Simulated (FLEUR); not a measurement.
# EuSe: which magnetic order is lowest, part 2 of 3

Wanted: the moments of EuSe and the energy of each order that was tried.

FLEUR MaX-R8.1; PBE with U = 6.7 eV, J = 0.7 eV on Eu f; all-electron FLAPW, Dirac cores, scalar-relativistic bands.

So far, largest spin moment in the muffin-tin sphere (μB): step 2 (run 1 (ferro +)) 6.96.

### 3. Order 2, typed as antiferro q=(0,0,1/2) +-

An opposed order shows whether neighbours prefer unlike signs.

The cell is doubled to 4 atoms to hold this order. The mesh is halved along the doubled vector, so that both cells sample the same points. The k list default-1 (kpts.xml, not shown) is a Γ-centred 6×6×3 mesh.

The input, inp.xml:

```
<?xml version="1.0" encoding="UTF-8" standalone="no"?>
<fleurInput fleurInputVersion="0.39">
   <comment>
      EuSe
   </comment>
   <calculationSetup>
      <cutoffs Kmax="3.6" Gmax="10.8" GmaxXC="10.8" numbands="0"/>
      <scfLoop itmax="130" minDistance="0.0001" maxIterBroyd="15" imix="Anderson" alpha="0.05" precondParam="0.0" spinf="2.0" sdNocoIR="T"/>
      <coreElectrons ctail="T" frcor="F" kcrel="0" coretail_lmax="0"/>
      <xcFunctional name="pbe" relativisticCorrections="F"/>
      <magnetism jspins="2"/>
      <soc l_soc="F" theta="0.0" phi="0.0" spav="F"/>
      <expertModes spex="0" secvar="F"/>
      <geometryOptimization l_f="F" forcealpha="1.0" forcemix="BFGS" epsdisp="0.00001" epsforce="0.00001"/>
      <ldaU l_linMix="F" mixParam="0.05" spinf="1.0"/>
   </calculationSetup>
   <cell>
      <bzIntegration valenceElectrons="66.0" mode="hist" fermiSmearingEnergy="0.00293995">
         <kPointListSelection listName="default-1"/>
         <xi:include xmlns:xi="http://www.w3.org/2001/XInclude" href="kpts.xml"> </xi:include>
      </bzIntegration>
      <xi:include xmlns:xi="http://www.w3.org/2001/XInclude" href="sym.xml"> </xi:include>
      <bulkLattice scale="1.0">
         <bravaisMatrix>
            <row-1>    0.0000000000000000     5.8496472186992996     5.8496472186992996</row-1>
            <row-2>    5.8496472186992996     0.0000000000000000     5.8496472186992996</row-2>
            <row-3>   11.6992944373985992    11.6992944373985992     0.0000000000000000</row-3>
         </bravaisMatrix>
      </bulkLattice>
   </cell>
   <atomSpecies>
      <species name="Europium (7.000" element="Eu" atomicNumber="63">
         <mtSphere radius="2.8" gridPoints="925" logIncrement="0.014"/>
         <atomicCutoffs lmax="10" lnonsphr="8"/>
         <electronConfig flipSpins="F">
            <coreConfig>(1s1/2) (2s1/2) (2p1/2) (2p3/2) (3s1/2) (3p1/2) (3p3/2) (4s1/2) (3d3/2) (3d5/2) (4p1/2) (4p3/2) (4d3/2) (4d5/2)</coreConfig>
            <valenceConfig>(5s1/2) (5p1/2) (5p3/2) (6s1/2) (4f5/2) (4f7/2)</valenceConfig>
            <stateOccupation state="(4f5/2)" spinUp="3.0" spinDown="0.0"/>
            <stateOccupation state="(4f7/2)" spinUp="4.0" spinDown="0.0"/>
         </electronConfig>
         <energyParameters s="6" p="6" d="5" f="4"/>
         <ldaU l="3" U="6.7" J="0.7" l_amf="F"/>
         <lo type="SCLO" l="0" n="5" eDeriv="0"/>
         <lo type="SCLO" l="1" n="5" eDeriv="0"/>
      </species>
      <species name="Europium (-7.000" element="Eu" atomicNumber="63">
         <mtSphere radius="2.8" gridPoints="925" logIncrement="0.014"/>
         <atomicCutoffs lmax="10" lnonsphr="8"/>
         <electronConfig flipSpins="F">
            <coreConfig>(1s1/2) (2s1/2) (2p1/2) (2p3/2) (3s1/2) (3p1/2) (3p3/2) (4s1/2) (3d3/2) (3d5/2) (4p1/2) (4p3/2) (4d3/2) (4d5/2)</coreConfig>
            <valenceConfig>(5s1/2) (5p1/2) (5p3/2) (6s1/2) (4f5/2) (4f7/2)</valenceConfig>
            <stateOccupation state="(4f5/2)" spinUp="0.0" spinDown="3.0"/>
            <stateOccupation state="(4f7/2)" spinUp="0.0" spinDown="4.0"/>
         </electronConfig>
         <energyParameters s="6" p="6" d="5" f="4"/>
         <ldaU l="3" U="6.7" J="0.7" l_amf="F"/>
         <lo type="SCLO" l="0" n="5" eDeriv="0"/>
         <lo type="SCLO" l="1" n="5" eDeriv="0"/>
      </species>
      <species name="Selenium (Se)" element="Se" atomicNumber="34">
         <mtSphere radius="2.8" gridPoints="925" logIncrement="0.014"/>
         <atomicCutoffs lmax="10" lnonsphr="8"/>
         <electronConfig flipSpins="F">
            <coreConfig>(1s1/2) (2s1/2) (2p1/2) (2p3/2) (3s1/2) (3p1/2) (3p3/2)</coreConfig>
            <valenceConfig>(4s1/2) (3d3/2) (3d5/2) (4p1/2) (4p3/2)</valenceConfig>
            <stateOccupation state="(4p1/2)" spinUp="0.666667" spinDown="0.666667"/>
            <stateOccupation state="(4p3/2)" spinUp="1.333333" spinDown="1.333333"/>
         </electronConfig>
         <energyParameters s="4" p="4" d="3" f="4"/>
      </species>
   </atomSpecies>
   <atomGroups>
      <atomGroup species="Europium (7.000">
         <relPos label="                   1">.0000000000 .0000000000 .0000000000</relPos>
         <force calculate="T" relaxXYZ="TTT"/>
      </atomGroup>
      <atomGroup species="Europium (-7.000">
         <relPos label="                   2">.0000000000 .0000000000 1.000/2.000</relPos>
         <force calculate="T" relaxXYZ="TTT"/>
      </atomGroup>
      <atomGroup species="Selenium (Se)">
         <relPos label="                   3">1.000/2.000 1.000/2.000 1.000/4.000</relPos>
         <relPos label="                   4">1.000/2.000 1.000/2.000 -1.000/4.000</relPos>
         <force calculate="T" relaxXYZ="TTT"/>
      </atomGroup>
   </atomGroups>
   <output dos="F" band="F" slice="F">
      <bandDOS minEnergy="-.5*Htr" maxEnergy="0.5*Htr" sigma="0.015" storeEVData="T"/>
      <plotting iplot="0" polar="F">
         <plot TwoD="T" vec1="  1.0  0.0  0.0" vec2="  0.0  1.0  0.0" vec3="  0.0  0.0  1.0" zero="  0.0  0.0  0.0" file="plot"/>
      </plotting>
      <moessbauerParams electricFieldGradient="F" isomerShift="F" coreHyperfine="F" valenceHyperfine="F"/>
   </output>
</fleurInput>
```

The input, crystal.txt:

```
EuSe
&input film=F cartesian=F /
0.00000000000  3.09550000000  3.09550000000
3.09550000000  0.00000000000  3.09550000000
6.19100000000  6.19100000000  0.00000000000
1.8897261246
1.0 1.0 1.0

4
63 0.00000000000  0.00000000000  0.00000000000 : 7.000
63 0.00000000000  0.00000000000  0.50000000000 : -7.000
34 0.50000000000  0.50000000000  0.25000000000
34 0.50000000000  0.50000000000  0.75000000000

&kpt div1=6 div2=6 div3=3 gamma=T /
```

Launch:

```bash
$ OMP_NUM_THREADS=1 inpgen -f crystal.txt > inpgen.log  # inp.xml is then edited as shown
$ OMP_NUM_THREADS=1 mpirun -n 4 fleur_MPI > fleur.log
```

What it wrote:

```text
[banner, memory and clock lines left out]
Welcome to FLEUR        (www.flapw.de)
      MaX-Release 8.1          (www.max-centre.eu)

 ========== k-point set info ==========
 Selected k-point list: default-1
 k-point list type: mesh
 0 x 0 x 0
 Number of k points: 36

 ------------Calculation Setup---------------------------
 Number of PE/node        :            4
 Number of OMP-threads    :            1
 k-points in parallel     :            4
 pe's per k-point         :            1
 No of k-point loops      :            9
 Eigenvalue solver        :       lapack
 Number of basis functions:          687
 Approximate size of matrices (H+S) per k-point:         0.007 GB
 Iteration:     1   Distance:       5.01913057 me/bohr^3
 Iteration:     2   Distance:       4.60431090 me/bohr^3
 Iteration:     3   Distance:       2.27105177 me/bohr^3
 Iteration:     4   Distance:       1.06224614 me/bohr^3
 Iteration:     5   Distance:       0.94781843 me/bohr^3
 Iteration:     6   Distance:       0.40167760 me/bohr^3
 Iteration:     7   Distance:       0.23893141 me/bohr^3
 Iteration:     8   Distance:       0.05371667 me/bohr^3
 Iteration:     9   Distance:       0.01672105 me/bohr^3
 Iteration:    10   Distance:       0.01703349 me/bohr^3
 Iteration:    11   Distance:       0.00337463 me/bohr^3
 Iteration:    12   Distance:       0.00132219 me/bohr^3
 Iteration:    13   Distance:       0.00041226 me/bohr^3
 Iteration:    14   Distance:       0.00009523 me/bohr^3

 ********************************************************************
 Run finished successfully
 Stop message:
   all done
 ********************************************************************

--- out.xml (last complete iteration) ---
<iteration numberForCurrentRun="   14" overallNumber="   14">
         [... left out ...]
         <bandgap value="2.0757147197" units="eV"/>
         <sumValenceSingleParticleEnergies value="-36.1832401188" units="Htr"/>
         <FermiEnergy value="0.2089731713" units="Htr"/>
         <valenceDensity>
            <mtCharges spin="1">
               <mtCharge atomType="1" total="11.0573389" s="1.0403176" p="2.9346444" d="0.1682698" f="6.9118398"/>
               <mtCharge atomType="2" total="4.0871457" s="1.0311887" p="2.9050885" d="0.1323839" f="0.0162212"/>
               <mtCharge atomType="3" total="7.8148244" s="0.8938728" p="1.9105275" d="5.0041785" f="0.0042790"/>
            </mtCharges>
            <mtCharges spin="2">
               <mtCharge atomType="1" total="4.0871455" s="1.0311887" p="2.9050885" d="0.1323837" f="0.0162212"/>
               <mtCharge atomType="2" total="11.0573395" s="1.0403177" p="2.9346444" d="0.1682703" f="6.9118398"/>
               <mtCharge atomType="3" total="7.8148244" s="0.8938728" p="1.9105275" d="5.0041785" f="0.0042790"/>
            </mtCharges>
            <spinDependentCharge spin="1" total="33.0000000" interstitial="2.2258666" mtSpheres="30.7741334"/>
            <spinDependentCharge spin="2" total="33.0000000" interstitial="2.2258662" mtSpheres="30.7741338"/>
            <totalCharge value="66.0000000000"/>
         </valenceDensity>
         [... left out ...]
         <magneticMomentsInMTSpheres units="muBohr">
            <globalMagMoment atomType="1" vec="0.00000   0.00000   6.97020"/>
            <localMagMoment atomType="1" vec="0.00000   0.00000   6.97020"/>
            <globalMagMoment atomType="2" vec="0.00000   0.00000  -6.97020"/>
            <localMagMoment atomType="2" vec="0.00000   0.00000  -6.97020"/>
            <globalMagMoment atomType="3" vec="0.00000   0.00000   0.00000"/>
            <localMagMoment atomType="3" vec="0.00000   0.00000   0.00000"/>
         </magneticMomentsInMTSpheres>
         [... left out ...]
         <totalEnergy value="   -26565.7072711556" units="Htr">
            <sumOfEigenvalues value="   -16160.5653602438">
               <coreElectrons value="-16124.3821201250"/>
               <valenceElectrons value="-36.1832401188"/>
            </sumOfEigenvalues>
            <densityCoulombPotentialIntegral value="-43872.2043930181"/>
            <densityEffectivePotentialIntegral value="-44738.7362675400"/>
            <chargeDenXCDenIntegral value="-663.7545186895"/>
            <FockExchangeEnergyValence value="0.0000000000"/>
            <FockExchangeEnergyCore value="0.0000000000"/>
         [... left out ...]
            <dftUCorrection value="-1.5048530165"/>
            <tkbTimesEntropy value="0.0000000000"/>
            <freeEnergy value="-26565.7072711556"/>
            <extrapolationTo0K value="-26565.7072711556"/>
         </totalEnergy>
         [... left out ...]
         <ldaUDensityMatrixConvergence>
            <distance spin="1" distance="0.000002"/>
            <distance spin="2" distance="0.000002"/>
         </ldaUDensityMatrixConvergence>
         <densityConvergence units="me/bohr^3">
            <chargeDensity spin="1" distance="0.0000535414"/>
            <chargeDensity spin="2" distance="0.0000517826"/>
            <overallChargeDensity distance="0.0000952297"/>
            <spinDensity distance="0.0000450283"/>
         </densityConvergence>
      </iteration>
```

Wall time 61 s (4 MPI ranks of Intel Xeon Platinum 8488C (Sapphire Rapids), shared host); peak memory 0.52 GiB; 4 min of CPU time.

Spin moment in the muffin-tin sphere by atom:

```
atom  spin moment in the muffin-tin sphere (μB)
 Eu1                                       6.97
 Eu2                                      -6.97
 Se3                                       0.00
 Se4                                       0.00
```

Read from the output:

| Quantity | Value |
| --- | --- |
| free energy | -722889.7215 eV |
| program's band gap on this mesh (in a metal only a level spacing) | 2.076 eV |
| magnetization | 0 μB |
| final state | antiferromagnetic |

It lies 1.48 meV a seeded atom under the first start, and its largest moment is 6.97 μB against 6.96 μB.

### 4. Order 3, typed as antiferro q=(0,1/2,1/2) +-

Another pattern of signs weighs the neighbour shells otherwise.

The cell is doubled to 4 atoms to hold this order. The mesh is halved along the doubled vector, so that both cells sample the same points. The k list default-1 (kpts.xml, not shown) is a Γ-centred 6×3×6 mesh.

Changes to inp.xml since step 3:

```diff
@@ -25,4 +25,4 @@
             <row-1>    0.0000000000000000     5.8496472186992996     5.8496472186992996</row-1>
-            <row-2>    5.8496472186992996     0.0000000000000000     5.8496472186992996</row-2>
-            <row-3>   11.6992944373985992    11.6992944373985992     0.0000000000000000</row-3>
+            <row-2>   11.6992944373985992     0.0000000000000000    11.6992944373985992</row-2>
+            <row-3>   11.6992944373985992     5.8496472186992996     5.8496472186992996</row-3>
          </bravaisMatrix>
@@ -77,3 +77,3 @@
       <atomGroup species="Europium (-7.000">
-         <relPos label="                   2">.0000000000 .0000000000 1.000/2.000</relPos>
+         <relPos label="                   2">.0000000000 1.000/2.000 .0000000000</relPos>
          <force calculate="T" relaxXYZ="TTT"/>
@@ -81,4 +81,7 @@
       <atomGroup species="Selenium (Se)">
-         <relPos label="                   3">1.000/2.000 1.000/2.000 1.000/4.000</relPos>
-         <relPos label="                   4">1.000/2.000 1.000/2.000 -1.000/4.000</relPos>
+         <relPos label="                   3">1.000/2.000 .0000000000 1.000/2.000</relPos>
+         <force calculate="T" relaxXYZ="TTT"/>
+      </atomGroup>
+      <atomGroup species="Selenium (Se)">
+         <relPos label="                   4">1.000/2.000 1.000/2.000 1.000/2.000</relPos>
          <force calculate="T" relaxXYZ="TTT"/>
```

The input, crystal.txt:

```
EuSe
&input film=F cartesian=F /
0.00000000000  3.09550000000  3.09550000000
6.19100000000  0.00000000000  6.19100000000
6.19100000000  3.09550000000  3.09550000000
1.8897261246
1.0 1.0 1.0

4
63 0.00000000000  0.00000000000  0.00000000000 : 7.000
63 0.00000000000  0.50000000000  0.00000000000 : -7.000
34 0.50000000000  0.00000000000  0.50000000000
34 0.50000000000  0.50000000000  0.50000000000

&kpt div1=6 div2=3 div3=6 gamma=T /
```

What it wrote:

```text
[banner, memory and clock lines left out]
Welcome to FLEUR        (www.flapw.de)
      MaX-Release 8.1          (www.max-centre.eu)

 ========== k-point set info ==========
 Selected k-point list: default-1
 k-point list type: mesh
 0 x 0 x 0
 Number of k points: 36

 [... set-up left out ...]
 Iteration:     1   Distance:       5.02147495 me/bohr^3
 Iteration:     2   Distance:       4.60633129 me/bohr^3
 Iteration:     3   Distance:       2.27188368 me/bohr^3
 Iteration:     4   Distance:       1.06212946 me/bohr^3
 Iteration:     5   Distance:       0.94754308 me/bohr^3
[...]
[... left out ...]
            <freeEnergy value="-26565.7070135462"/>
            <extrapolationTo0K value="-26565.7070135462"/>
         </totalEnergy>
         [... left out ...]
         <ldaUDensityMatrixConvergence>
            <distance spin="1" distance="0.000001"/>
            <distance spin="2" distance="0.000001"/>
         </ldaUDensityMatrixConvergence>
         <densityConvergence units="me/bohr^3">
            <chargeDensity spin="1" distance="0.0000471701"/>
            <chargeDensity spin="2" distance="0.0000471702"/>
            <overallChargeDensity distance="0.0000858284"/>
            <spinDensity distance="0.0000391608"/>
         </densityConvergence>
      </iteration>
```

The job ended after 69 s (4 MPI ranks; peak memory 0.54 GiB; 4.5 min of CPU time).

Spin moment in the muffin-tin sphere by atom:

```
atom  spin moment in the muffin-tin sphere (μB)
 Eu1                                       6.96
 Eu2                                      -6.96
 Se3                                       0.02
 Se4                                      -0.02
```

This step gave:

* free energy: -722889.7144 eV
* program's band gap on this mesh (in a metal only a level spacing): 2.002 eV
* magnetization: 0 μB
* final state: antiferromagnetic

It lies 2.02 meV a seeded atom over the first start, and its largest moment is 6.96 μB against 6.96 μB.

### 5. A faulty input

A slip in the input shows what the program catches and what it lets pass.

The input, inp.xml:

```
<?xml version="1.0" encoding="UTF-8" standalone="no"?>
<fleurInput fleurInputVersion="0.39">
   <comment>
      EuSe
   </comment>
   <calculationSetup>
      <cutoffs Kmax="400" Gmax="10.8" GmaxXC="10.8" numbands="0"/>
      <scfLoop itmax="75" minDistance="0.0001" maxIterBroyd="15" imix="Anderson" alpha="0.05" precondParam="0.0" spinf="2.0" sdNocoIR="T"/>
      <coreElectrons ctail="T" frcor="F" kcrel="0" coretail_lmax="0"/>
      <xcFunctional name="pbe" relativisticCorrections="F"/>
      <magnetism jspins="2"/>
      <soc l_soc="F" theta="0.0" phi="0.0" spav="F"/>
      <expertModes spex="0" secvar="F"/>
      <geometryOptimization l_f="F" forcealpha="1.0" forcemix="BFGS" epsdisp="0.00001" epsforce="0.00001"/>
      <ldaU l_linMix="F" mixParam="0.05" spinf="1.0"/>
   </calculationSetup>
   <cell>
      <bzIntegration valenceElectrons="33.0" mode="hist" fermiSmearingEnergy="0.00293995">
         <kPointListSelection listName="default-1"/>
         <xi:include xmlns:xi="http://www.w3.org/2001/XInclude" href="kpts.xml"> </xi:include>
      </bzIntegration>
      <xi:include xmlns:xi="http://www.w3.org/2001/XInclude" href="sym.xml"> </xi:include>
      <bulkLattice scale="1.0">
         <bravaisMatrix>
            <row-1>    0.0000000000000000     5.8496472186992996     5.8496472186992996</row-1>
            <row-2>    5.8496472186992996     0.0000000000000000     5.8496472186992996</row-2>
            <row-3>    5.8496472186992996     5.8496472186992996     0.0000000000000000</row-3>
         </bravaisMatrix>
      </bulkLattice>
   </cell>
   <atomSpecies>
      <species name="Europium (7.000" element="Eu" atomicNumber="63">
         <mtSphere radius="2.8" gridPoints="925" logIncrement="0.014"/>
         <atomicCutoffs lmax="10" lnonsphr="8"/>
         <electronConfig flipSpins="F">
            <coreConfig>(1s1/2) (2s1/2) (2p1/2) (2p3/2) (3s1/2) (3p1/2) (3p3/2) (4s1/2) (3d3/2) (3d5/2) (4p1/2) (4p3/2) (4d3/2) (4d5/2)</coreConfig>
            <valenceConfig>(5s1/2) (5p1/2) (5p3/2) (6s1/2) (4f5/2) (4f7/2)</valenceConfig>
            <stateOccupation state="(4f5/2)" spinUp="3.0" spinDown="0.0"/>
            <stateOccupation state="(4f7/2)" spinUp="4.0" spinDown="0.0"/>
         </electronConfig>
         <energyParameters s="6" p="6" d="5" f="4"/>
         <ldaU l="3" U="6.7" J="0.7" l_amf="F"/>
         <lo type="SCLO" l="0" n="5" eDeriv="0"/>
         <lo type="SCLO" l="1" n="5" eDeriv="0"/>
      </species>
      <species name="Selenium (Se)" element="Se" atomicNumber="34">
         <mtSphere radius="2.8" gridPoints="925" logIncrement="0.014"/>
         <atomicCutoffs lmax="10" lnonsphr="8"/>
         <electronConfig flipSpins="F">
            <coreConfig>(1s1/2) (2s1/2) (2p1/2) (2p3/2) (3s1/2) (3p1/2) (3p3/2)</coreConfig>
            <valenceConfig>(4s1/2) (3d3/2) (3d5/2) (4p1/2) (4p3/2)</valenceConfig>
            <stateOccupation state="(4p1/2)" spinUp="0.666667" spinDown="0.666667"/>
            <stateOccupation state="(4p3/2)" spinUp="1.333333" spinDown="1.333333"/>
         </electronConfig>
         <energyParameters s="4" p="4" d="3" f="4"/>
      </species>
   </atomSpecies>
   <atomGroups>
      <atomGroup species="Europium (7.000">
         <relPos label="                   1">.0000000000 .0000000000 .0000000000</relPos>
         <force calculate="T" relaxXYZ="TTT"/>
      </atomGroup>
      <atomGroup species="Selenium (Se)">
         <relPos label="                   2">1.000/2.000 1.000/2.000 1.000/2.000</relPos>
         <force calculate="T" relaxXYZ="TTT"/>
      </atomGroup>
   </atomGroups>
   <output dos="F" band="F" slice="F">
      <bandDOS minEnergy="-.5*Htr" maxEnergy="0.5*Htr" sigma="0.015" storeEVData="T"/>
      <plotting iplot="0" polar="F">
         <plot TwoD="T" vec1="  1.0  0.0  0.0" vec2="  0.0  1.0  0.0" vec3="  0.0  0.0  1.0" zero="  0.0  0.0  0.0" file="plot"/>
      </plotting>
      <moessbauerParams electricFieldGradient="F" isomerShift="F" coreHyperfine="F" valenceHyperfine="F"/>
   </output>
</fleurInput>
```

The input, crystal.txt:

```
EuSe
&input film=F cartesian=F /
0.00000000000  3.09550000000  3.09550000000
3.09550000000  0.00000000000  3.09550000000
3.09550000000  3.09550000000  0.00000000000
1.8897261246
1.0 1.0 1.0

2
63 0.00000000000  0.00000000000  0.00000000000 : 7.000
34 0.50000000000  0.50000000000  0.50000000000

&kpt div1=6 div2=6 div3=6 gamma=T /
```

What it wrote:

```text
[banner, memory and clock lines left out]
Welcome to FLEUR        (www.flapw.de)
      MaX-Release 8.1          (www.max-centre.eu)

 ========== k-point set info ==========
 Selected k-point list: default-1
 k-point list type: mesh
 6 x 6 x 6
 Number of k points: 16

 ------------Calculation Setup---------------------------
 Number of PE/node        :            4
 Number of OMP-threads    :            1
 k-points in parallel     :            4
 pe's per k-point         :            1
 No of k-point loops      :            4
 Eigenvalue solver        :       lapack
 Number of basis functions:     ********
 Approximate size of matrices (H+S) per k-point: ************* GB
```

Elapsed: 22 s, on 4 MPI ranks; peak memory 6.7 GiB.

The run ended with an error.

The job was stopped from outside, at its memory limit.

The fault in the input: a cutoff typed in eV.

Kmax is a wavevector in 1/bohr, usually 3.5 to 5.

(Continued in part 3 of 3.)

[Logs and program files are shortened in this print: banners, set-up blocks, solver, clock and traceback lines can be left out without a mark of their own.]

[Logs are printed without paths, hosts, clocks, repeated set-up lines and the standing remarks that a program may print on its own settings, such as how far it seeks lower states.]

[Hosts, paths, dates, database ids (printed as entryN), source tags and the programs' standing remarks are cut or masked in the printed files.]

[Where a cell is said to come from a database of computed structures, the database is the Materials Project.]
